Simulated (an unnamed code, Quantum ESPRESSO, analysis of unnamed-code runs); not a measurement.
# CaC₂ (C2/m):H_i (+1), one setting at a time

How far must the settings be pushed before the highest mode of the displaced atoms of H_i (+1) in CaC₂ (C2/m) settles, and what does each step cost?

Plane-wave PAW DFT in the unnamed code at the zone centre of each supercell. After a relaxation a few atoms at the defect (those nearest to its light atom or its centre) are displaced, the others held, and the harmonic modes are solved. Times come from shared hosts of several kinds and count the displaced-atom runs alone. These are calculated values, not measurements.

The space group named is that of the starting entry; the relaxed host can have a higher one. Starting site of the defect: antibonding, by C. In the base set-up the atom that carries the highest mode (H) ends with C at 1.12, C at 1.94, Ca at 2.25, C at 2.33 and Ca at 2.43 Å as nearest neighbours. The structures are local minima reached from one kind of start; other sites or distortions can lie lower, and none is compared here.

## (1) Size of the cell

Images of the defect overlap, and the zone centre samples the host's bands coarsely; both fade as cells grow, though unevenly, since the sampling depends on the cell's shape. All at PBEsol, 420 eV.

| host atoms (repeat) | highest modes (cm⁻¹) | highest lies on | atoms displaced | wall time × threads | note |
| --- | --- | --- | --- | --- | --- |
| 24 (7.6 Å) | 2664, 1831, 1344 | H25, share 0.76 | 6 | 27 s × 4 |  |
| 48 (7.6 Å) | 2745, 1839, 1338 | H49, share 0.80 | 5 | 41 s × 4 |  |
| 108 (11.3 Å) | 2746, 1839, 1345 | H109, share 0.79 | 5 | 9.3 min × 4 |  |
| 144 (12.0 Å) | 2743, 1838, 1344 | H145, share 0.79 | 5 | 9.6 min × 4 |  |

Over cells of 24 to 144 atoms the highest mode of the displaced atoms lies between 2664 and 2746 cm⁻¹, ends at 2743 and is within about 10 cm⁻¹ of the last value from 48 atoms on.

## (2) Plane-wave cutoff

The host’s cell is kept, and all else is run anew at each cutoff; differences of energies settle sooner than total energies. 48 host atoms, PBEsol.

| cutoff (eV) | highest modes (cm⁻¹) | highest lies on | atoms displaced | wall time × threads | note |
| --- | --- | --- | --- | --- | --- |
| 280 | 2683, 1796, 1302 | H49, share 0.80 | 5 | 43 s × 4 |  |
| 340 | 2723, 1832, 1333 | H49, share 0.80 | 5 | 49 s × 4 |  |
| 420 | 2745, 1839, 1338 | H49, share 0.80 | 5 | 41 s × 4 |  |
| 520 | 2748, 1839, 1338 | H49, share 0.80 | 5 | 46 s × 4 |  |
| 700 | 2749, 1839, 1338 | H49, share 0.80 | 5 | 2.8 min × 4 |  |

Against the cutoff it is within about 10 cm⁻¹ of the last value from 420 eV on. The lowest cutoff compared, 280 eV, is off by 67 cm⁻¹.

## (3) Functional

Each functional has its own host cell and relaxed structures. 48 host atoms. r2SCAN runs at 500 eV.

| functional | highest modes (cm⁻¹) | highest lies on | atoms displaced | wall time × threads | note |
| --- | --- | --- | --- | --- | --- |
| LDA | 2665, 1849, 1358 | H49, share 0.77 | 6 | 48 s × 4 |  |
| PBEsol | 2745, 1839, 1338 | H49, share 0.80 | 5 | 41 s × 4 |  |
| r2SCAN | 3004, 1906, 1369 | H49, share 0.83 | 5 | 1.7 min × 4 | grid coarser than the program advises |

The functionals span 339 cm⁻¹, from LDA (2665) to r2SCAN (3004).

## (4) Another program

The same cell of 48 host atoms and the same functional (PBEsol) in Quantum ESPRESSO 7.5, with its own relaxed host cell, other potentials and other cutoffs, and force constants from separate displaced runs.

| program, potentials | highest modes (cm⁻¹) | highest lies on | atoms displaced | wall time × threads | note |
| --- | --- | --- | --- | --- | --- |
| unnamed code, own PAW | 2745, 1839, 1338 | H49, share 0.80 | 5 | 41 s × 4 |  |
| Quantum ESPRESSO, GBRV 1.5 PBEsol, 45 Ry | 2729, 1346, 1310 | H49, share 0.85 | 4 | – |  |

The other program lies 16 cm⁻¹ from the unnamed code; potentials, lattice constants, where each relaxation ended and which atoms were displaced all go into that.

## (5) Number of displaced atoms

A local mode needs only the atoms that take part in it. 48 host atoms, PBEsol.

| asked for | highest modes (cm⁻¹) | highest lies on | atoms displaced | wall time × threads | note |
| --- | --- | --- | --- | --- | --- |
| 1 | 2556, 1151, 603 | H49, share 1.00 | 1 | 13 s × 4 |  |
| 2 | 2722, 1302, 1154 | H49, share 0.85 | 2 | 23 s × 4 |  |
| 4 | 2722, 1338, 1303 | H49, share 0.85 | 4 | 45 s × 4 |  |
| 5 | 2745, 1839, 1338 | H49, share 0.80 | 5 | 41 s × 4 |  |
| 8 | 2745, 1875, 1839 | H49, share 0.80 | 8 | 82 s × 4 |  |
| 14 | 2745, 1875, 1873 | H49, share 0.80 | 14 | 2.2 min × 4 |  |

Against the number of displaced atoms the highest mode is within about 10 cm⁻¹ of the last value from 5 atoms on. The lower modes can settle later.

## (6) What came out

```yaml
highest_mode_of_the_displaced_atoms_largest_cell_compared_144_atoms_pbesol: 2743 cm⁻¹
spread_over_the_cutoffs: 67 cm⁻¹
spread_over_these_functionals: 339 cm⁻¹
largest_distance_of_the_other_program_from_dft: 16 cm⁻¹
```

**Reading.** Among the rows shown, the highest mode of the displaced atoms spans, largest first: the local or semilocal functional (339 cm⁻¹), the number of displaced atoms (189 cm⁻¹), the cell (size and shape) (82 cm⁻¹), the cutoff (67 cm⁻¹) and program and potentials (16 cm⁻¹). Each range rests on a few rows, one of which can set it, so near ranges are not ranked by this. Harmonic modes with the far atoms held. The modes aren't set against the host's spectrum here; a mode inside it is discrete only because the far atoms are held. Rows marked as unlike the base differ from it in neighbours, bond lengths or modes: another site, or the same one much changed. They are left out of the comparisons, so the ranges can understate what a setting does, and which structure lies lower wasn't compared. The number of displaced atoms differs between some rows, which moves the lower modes more than the highest. 2 more set-ups of this series ran and are not shown (cell of 192 atoms, program PseudoDojo 0.4.1 SR PBEsol standard): failed, did not pass the tests of state used here, repeated a row, stood alone in its kind, or finished and is held back. With them the ranges can be wider and the order can change.

Measured cost of this study's runs, whether or not they are used above, on shared hosts:

| program | run | level | formula | atoms | charge | k-mesh | cutoff | hardware | runs | wall time |
| --- | --- | --- | --- | --- | --- | --- | --- | --- | --- | --- |
| unnamed code | SCF | PBEsol | CaC2 | 6 to 48 | 0 | 1×1×1 to 8×8×4 | 700 eV | 4 threads of AMD EPYC 7R43 (Zen 3) | 3 | 4.2 to 9.4 s each |
| unnamed code | relaxation of atoms | PBEsol | CaC2; Ca16HC32 | 48 to 49 | 0 to +1 | 1×1×1 | 700 eV | 4 threads of AMD EPYC 7R43 (Zen 3) | 4 | 13 to 74 s each |
| unnamed code | SCF, from a saved state | PBEsol | Ca16HC32 | 49 | +1 | 1×1×1 | 700 eV | 4 threads of AMD EPYC 7R43 (Zen 3) | 1 | 5.6 s |
| unnamed code | SCF, from a saved state | PBEsol, spin-polarised | Ca16HC32 | 49 | 0 | 1×1×1 | 700 eV | 4 threads of AMD EPYC 7R43 (Zen 3) | 1 | 21 s |
| unnamed code | SCF and bands | PBEsol | CaC2 | 6 | 0 | 8×8×4 | 700 eV | 4 threads of AMD EPYC 7R43 (Zen 3) | 1 | 12 s |
| unnamed code | place-levels (post-processing) | PBEsol | Ca16HC32 | 49 | 0 | – | – | 4 threads of AMD EPYC 7R43 (Zen 3) | 1 | 0.17 s |
| unnamed code | phonons of some atoms, from a saved state | PBEsol | Ca16HC32 | 49 | +1 | 1×1×1 | 700 eV | 4 threads of AMD EPYC 7R43 (Zen 3) | 1 | 2.8 min |
| unnamed code | cell relaxation | PBEsol | CaC2 | 6 | 0 | 8×8×4 | 420 eV | 4 threads of Arm Neoverse V2 | 1 | 15 s |
| unnamed code | DFPT phonons | PBEsol | CaC2 | 6 | 0 | 7×7×4 | 420 eV | 4 threads of Arm Neoverse V2 | 1 | 1.8 min |
| unnamed code | relaxation of atoms | PBEsol | Ca36HC72; CaC2 | 6 to 109 | 0 to +1 | 1×1×1 to 3×3×2 | 420 eV | 4 threads of Arm Neoverse V1 | 2 | 1.1 s to 3.3 min each |
| unnamed code | write-host-input (post-processing) | PBEsol | CaC2 | 6 | 0 | – | – | 4 threads of Arm Neoverse V1 | 2 | 0.38 to 0.43 s each |
| unnamed code | SCF, from a saved state | PBEsol | Ca36HC72 | 109 | +1 | 1×1×1 | 420 eV | 4 threads of Arm Neoverse V1 | 1 | 18 s |
| unnamed code | SCF, from a saved state | PBEsol, spin-polarised | Ca36HC72 | 109 | 0 | 1×1×1 | 420 eV | 4 threads of Arm Neoverse V1 | 1 | 63 s |
| unnamed code | SCF and bands | PBEsol | CaC2 | 6 | 0 | 3×3×2 | 420 eV | 4 threads of Arm Neoverse V1 | 1 | 4.8 s |
| unnamed code | place-levels (post-processing) | PBEsol | Ca36HC72 | 109 | 0 | – | – | 4 threads of Arm Neoverse V1 | 1 | 0.19 s |
| unnamed code | phonons of some atoms, from a saved state | PBEsol | Ca36HC72 | 109 | +1 | 1×1×1 | 420 eV | 4 threads of Arm Neoverse V1 | 1 | 9.3 min |
| unnamed code | SCF | PBEsol | CaC2 | 6 to 108 | 0 | 1×1×1 to 8×8×4 | 340 eV to 420 eV | 4 threads of Intel Xeon 6975P-C (Granite Rapids) | 8 | 0.49 to 5.2 s each |
| unnamed code | relaxation of atoms | PBEsol | CaC2; Ca16HC32 | 24 to 108 | 0 to +1 | 1×1×1 | 340 eV to 420 eV | 4 threads of Intel Xeon 6975P-C (Granite Rapids) | 8 | 2.5 to 28 s each |
| unnamed code | SCF | PBEsol | CaC2 | 6 to 144 | 0 | 1×1×1 to 8×8×4 | 420 eV | 4 threads of Intel Xeon Platinum 8559C (Emerald Rapids) | 2 | 1.1 to 15 s each |
| unnamed code | relaxation of atoms | PBEsol | CaC2; Ca48HC96 | 6 to 145 | 0 to +1 | 1×1×1 to 4×3×2 | 420 eV | 4 threads of Intel Xeon Platinum 8559C (Emerald Rapids) | 4 | 1.1 s to 4 min each |
| unnamed code | write-host-input (post-processing) | PBEsol | CaC2 | 6 | 0 | – | – | 4 threads of Intel Xeon Platinum 8559C (Emerald Rapids) | 1 | 0.41 s |
| unnamed code | SCF, from a saved state | PBEsol | Ca48HC96 | 145 | +1 | 1×1×1 | 420 eV | 4 threads of Intel Xeon Platinum 8559C (Emerald Rapids) | 1 | 19 s |
| unnamed code | SCF, from a saved state | PBEsol, spin-polarised | Ca48HC96 | 145 | 0 | 1×1×1 | 420 eV | 4 threads of Intel Xeon Platinum 8559C (Emerald Rapids) | 1 | 64 s |
| unnamed code | SCF and bands | PBEsol | CaC2 | 6 | 0 | 4×3×2 | 420 eV | 4 threads of Intel Xeon Platinum 8559C (Emerald Rapids) | 1 | 5.5 s |
| unnamed code | place-levels (post-processing) | PBEsol | Ca48HC96 | 145 | 0 | – | – | 4 threads of Intel Xeon Platinum 8559C (Emerald Rapids) | 1 | 0.18 s |
| unnamed code | DFPT phonons | PBEsol | CaC2 | 6 | 0 | 7×7×3 | 420 eV | 4 threads of Intel Xeon Platinum 8559C (Emerald Rapids) | 1 | 45 s |
| unnamed code | phonons of some atoms, from a saved state | PBEsol | Ca48HC96 | 145 | +1 | 1×1×1 | 420 eV | 4 threads of Intel Xeon Platinum 8559C (Emerald Rapids) | 1 | 9.6 min |
| unnamed code | write-host-input (post-processing) | PBEsol | CaC2 | 6 | 0 | – | – | 4 threads of Intel Xeon 6975P-C (Granite Rapids) | 3 | 0.23 to 0.28 s each |
| unnamed code | SCF, from a saved state | PBEsol | Ca16HC32 | 49 | +1 | 1×1×1 | 340 eV to 420 eV | 4 threads of Intel Xeon 6975P-C (Granite Rapids) | 2 | 1.4 to 1.8 s each |
| unnamed code | SCF, from a saved state | PBEsol, spin-polarised | Ca16HC32 | 49 | 0 | 1×1×1 | 340 eV to 420 eV | 4 threads of Intel Xeon 6975P-C (Granite Rapids) | 2 | 4.6 to 6.2 s each |
| unnamed code | SCF and bands | PBEsol | CaC2 | 6 | 0 | 8×8×4 | 340 eV to 420 eV | 4 threads of Intel Xeon 6975P-C (Granite Rapids) | 2 | 3.2 to 3.7 s each |
| unnamed code | phonons of some atoms, from a saved state | PBEsol | Ca16HC32 | 49 | +1 | 1×1×1 | 340 eV to 420 eV | 4 threads of Intel Xeon 6975P-C (Granite Rapids) | 6 | 13 s to 2.2 min each |
| unnamed code | SCF | PBEsol | CaC2 | 6 to 48 | 0 | 1×1×1 to 8×8×4 | 420 eV to 520 eV | 4 threads of AMD EPYC 9R45 (Zen 5) | 6 | 0.72 to 2.5 s each |
| unnamed code | relaxation of atoms | PBEsol | CaC2; Ca16HC32 | 48 to 49 | 0 to +1 | 1×1×1 | 420 eV to 520 eV | 4 threads of AMD EPYC 9R45 (Zen 5) | 8 | 3.3 to 19 s each |
| unnamed code | SCF, from a saved state | PBEsol | Ca16HC32 | 49 | +1 | 1×1×1 | 420 eV to 520 eV | 4 threads of AMD EPYC 9R45 (Zen 5) | 2 | 1.6 s each |
| unnamed code | SCF, from a saved state | PBEsol, spin-polarised | Ca16HC32 | 49 | 0 | 1×1×1 | 420 eV to 520 eV | 4 threads of AMD EPYC 9R45 (Zen 5) | 2 | 4.7 to 5.2 s each |
| unnamed code | SCF and bands | PBEsol | CaC2 | 6 | 0 | 8×8×4 | 420 eV to 520 eV | 4 threads of AMD EPYC 9R45 (Zen 5) | 2 | 2.7 to 2.9 s each |
| unnamed code | place-levels (post-processing) | PBEsol | Ca16HC32 | 49 | 0 | – | – | 4 threads of AMD EPYC 9R45 (Zen 5) | 2 | 0.11 s each |
| unnamed code | phonons of some atoms, from a saved state | PBEsol | Ca16HC32 | 49 | +1 | 1×1×1 | 420 eV to 520 eV | 4 threads of AMD EPYC 9R45 (Zen 5) | 2 | 41 to 46 s each |
| unnamed code | relaxation of atoms | PBEsol | Ca8HC16; CaC2; Ca16HC32 | 12 to 49 | 0 to +1 | 1×1×1 to 1×1×2 | 280 eV to 420 eV | 4 threads of Intel Xeon Platinum 8488C (Sapphire Rapids) | 6 | 2.1 to 17 s each |
| unnamed code | write-host-input (post-processing) | PBEsol | CaC2 | 6 | 0 | – | – | 4 threads of Intel Xeon Platinum 8488C (Sapphire Rapids) | 4 | 0.29 to 0.37 s each |
| unnamed code | SCF and bands | PBEsol | CaC2 | 6 | 0 | 8×8×4 | 280 eV to 420 eV | 4 threads of Intel Xeon Platinum 8488C (Sapphire Rapids) | 3 | 3.8 to 5 s each |
| unnamed code | SCF, from a saved state | PBEsol | Ca8HC16; Ca16HC32 | 25 to 49 | +1 | 1×1×1 to 2×2×2 | 280 eV to 420 eV | 4 threads of Intel Xeon Platinum 8488C (Sapphire Rapids) | 2 | 1.5 to 5.3 s each |
| unnamed code | SCF, from a saved state | PBEsol, spin-polarised | Ca8HC16; Ca16HC32 | 25 to 49 | 0 | 1×1×1 to 2×2×2 | 280 eV to 420 eV | 4 threads of Intel Xeon Platinum 8488C (Sapphire Rapids) | 2 | 4.5 to 10 s each |
| unnamed code | SCF | PBEsol | CaC2 | 6 to 48 | 0 | 1×1×1 to 8×8×4 | 280 eV to 420 eV | 4 threads of Intel Xeon Platinum 8488C (Sapphire Rapids) | 4 | 1.2 to 6.6 s each |
| unnamed code | place-levels (post-processing) | PBEsol | Ca8HC16; Ca16HC32 | 25 to 49 | 0 | – | – | 4 threads of Intel Xeon Platinum 8488C (Sapphire Rapids) | 3 | 0.07 to 0.14 s each |
| unnamed code | phonons of some atoms, from a saved state | PBEsol | Ca8HC16; Ca16HC32 | 25 to 49 | +1 | 1×1×1 | 280 eV to 420 eV | 4 threads of Intel Xeon Platinum 8488C (Sapphire Rapids) | 2 | 27 to 43 s each |
| unnamed code | relaxation of atoms | LDA | Ca16HC32; CaC2 | 48 to 49 | 0 to +1 | 1×1×1 | 420 eV | 4 threads of Intel Xeon 6975P-C (Granite Rapids) | 2 | 5.7 to 17 s each |
| unnamed code | write-host-input (post-processing) | LDA | CaC2 | 6 | 0 | – | – | 4 threads of Intel Xeon 6975P-C (Granite Rapids) | 1 | 0.27 s |
| unnamed code | SCF | LDA | Ca16HC32; CaC2 | 48 to 49 | 0 to +1 | 1×1×1 | 420 eV | 4 threads of Intel Xeon 6975P-C (Granite Rapids) | 2 | 2.9 to 3.2 s each |
| unnamed code | SCF | LDA, spin-polarised | Ca16HC32 | 49 | 0 | 1×1×1 | 420 eV | 4 threads of Intel Xeon 6975P-C (Granite Rapids) | 1 | 5.3 s |
| unnamed code | SCF and bands | LDA | CaC2 | 6 | 0 | 9×9×4 | 420 eV | 4 threads of Intel Xeon 6975P-C (Granite Rapids) | 1 | 3.9 s |
| unnamed code | place-levels (post-processing) | LDA | Ca16HC32 | 49 | 0 | – | – | 4 threads of Intel Xeon 6975P-C (Granite Rapids) | 1 | 0.12 s |
| unnamed code | DFPT phonons | LDA | CaC2 | 6 | 0 | 7×7×4 | 420 eV | 4 threads of Intel Xeon 6975P-C (Granite Rapids) | 1 | 45 s |
| unnamed code | phonons of some atoms, from a saved state | LDA | Ca16HC32 | 49 | +1 | 1×1×1 | 420 eV | 4 threads of Intel Xeon 6975P-C (Granite Rapids) | 1 | 48 s |
| unnamed code | cell relaxation | LDA | CaC2 | 6 | 0 | 8×8×4 | 420 eV | 4 threads of Intel Xeon Platinum 8488C (Sapphire Rapids) | 1 | 13 s |
| unnamed code | SCF | LDA | CaC2 | 6 to 48 | 0 | 1×1×1 to 8×8×4 | 420 eV | 4 threads of Intel Xeon Platinum 8488C (Sapphire Rapids) | 2 | 1.2 to 1.6 s each |
| unnamed code | relaxation of atoms | LDA | CaC2 | 48 | 0 | 1×1×1 | 420 eV | 4 threads of Intel Xeon Platinum 8488C (Sapphire Rapids) | 1 | 7.9 s |
| unnamed code | place-levels (post-processing) | PBEsol | Ca16HC32 | 49 | 0 | – | – | 4 threads of Intel Xeon 6975P-C (Granite Rapids) | 1 | 0.12 s |
| unnamed code | write-host-input (post-processing) | PBEsol | CaC2 | 6 | 0 | – | – | 4 threads of AMD EPYC 9R45 (Zen 5) | 2 | 0.17 to 0.2 s each |
| unnamed code | relaxation of atoms | r2SCAN | Ca16HC32; CaC2 | 48 to 49 | 0 to +1 | 1×1×1 | 500 eV | 4 threads of Intel Xeon 6975P-C (Granite Rapids) | 3 | 13 to 48 s each |
| unnamed code | write-host-input (post-processing) | r2SCAN | CaC2 | 6 | 0 | – | – | 4 threads of Intel Xeon 6975P-C (Granite Rapids) | 2 | 0.25 to 0.31 s each |
| unnamed code | SCF, from a saved state | r2SCAN | Ca16HC32 | 49 | +1 | 1×1×1 | 500 eV | 4 threads of Intel Xeon 6975P-C (Granite Rapids) | 1 | 3 s |
| unnamed code | SCF, from a saved state | r2SCAN, spin-polarised | Ca16HC32 | 49 | 0 | 1×1×1 | 500 eV | 4 threads of Intel Xeon 6975P-C (Granite Rapids) | 1 | 16 s |
| unnamed code | SCF | r2SCAN | CaC2 | 6 to 48 | 0 | 1×1×1 to 8×8×4 | 500 eV | 4 threads of Intel Xeon 6975P-C (Granite Rapids) | 3 | 1.9 to 5 s each |
| unnamed code | SCF and bands | r2SCAN | CaC2 | 6 | 0 | 8×8×4 | 500 eV | 4 threads of Intel Xeon 6975P-C (Granite Rapids) | 1 | 6.8 s |
| unnamed code | place-levels (post-processing) | r2SCAN | Ca16HC32 | 49 | 0 | – | – | 4 threads of Intel Xeon 6975P-C (Granite Rapids) | 1 | 0.12 s |
| unnamed code | phonons of some atoms, from a saved state | r2SCAN | Ca16HC32 | 49 | +1 | 1×1×1 | 500 eV | 4 threads of Intel Xeon 6975P-C (Granite Rapids) | 1 | 1.7 min |
| unnamed code | cell relaxation | r2SCAN | CaC2 | 6 | 0 | 8×8×4 | 500 eV | 4 threads of Arm Neoverse N1 | 1 | 50 s |

Each time is that of one step. Some steps read the files of earlier runs, which need not all be listed here.

[Logs are printed without paths, hosts, clocks, repeated set-up lines and the standing remarks that a program may print on its own settings, such as how far it seeks lower states.]

[Hosts, paths, dates, database ids (printed as entryN), source tags and the programs' standing remarks are cut or masked in the printed files.]
